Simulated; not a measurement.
Computed results, one entry a study.

### Localised basis functions on P3N5 (Imm2) (96 atoms)

The cell holds 96 atoms: 36 P and 60 N. Its edges and angles: a = 7.839 Å, b = 12.872 Å, c = 8.801 Å, α = 90.0°, β = 90.0°, γ = 90.0°. It derives from P3N5 (Imm2), repeated 3×1×2. P3N5, space group Imm2, structure from the Crystallography Open Database, 3 x 1 x 2 conventional cells; positions as listed.

| Quantity | Value |
| --- | --- |
| method | Kohn-Sham DFT, PBE, PAW (set soft_2), plane waves (and 2 further levels or steps) |
| program | unnamed code |
| settings of one run | cutoff 420 eV, 2×1×2 k-mesh, Gaussian occupations, smearing width 0.05 eV |
| cost | 6 runs, 7.3 min in all on 4 threads of Arm Neoverse V1, shared host (the runs of this entry) |
| notes | The program’s warnings: structure snapped to symmetry. |
| free energy per atom | -523.5193 eV/atom |
| density | 3.656 g/cm³ |
| pressure | 7.292 GPa |
| r.m.s. force component | 1.003 eV/Å |
| spacing of highest filled and lowest empty level | 2.333 eV |
| wall time of the 5 DFT runs | 7.3 min |

Against plane waves at 420 eV, the forces differ by 1.4 meV/Å (0.14 %) with support functions medium. At 96 atoms the fastest of the runs at a preset level, support functions low, takes roughly 1.4 times the time of plane waves (whose run also made extra analyses, so the like-for-like ratio is larger), in 9 SCF cycles against 7.

[Hosts, paths, dates, database ids (printed as entryN), source tags and the programs' standing remarks are cut or masked in the printed files.]
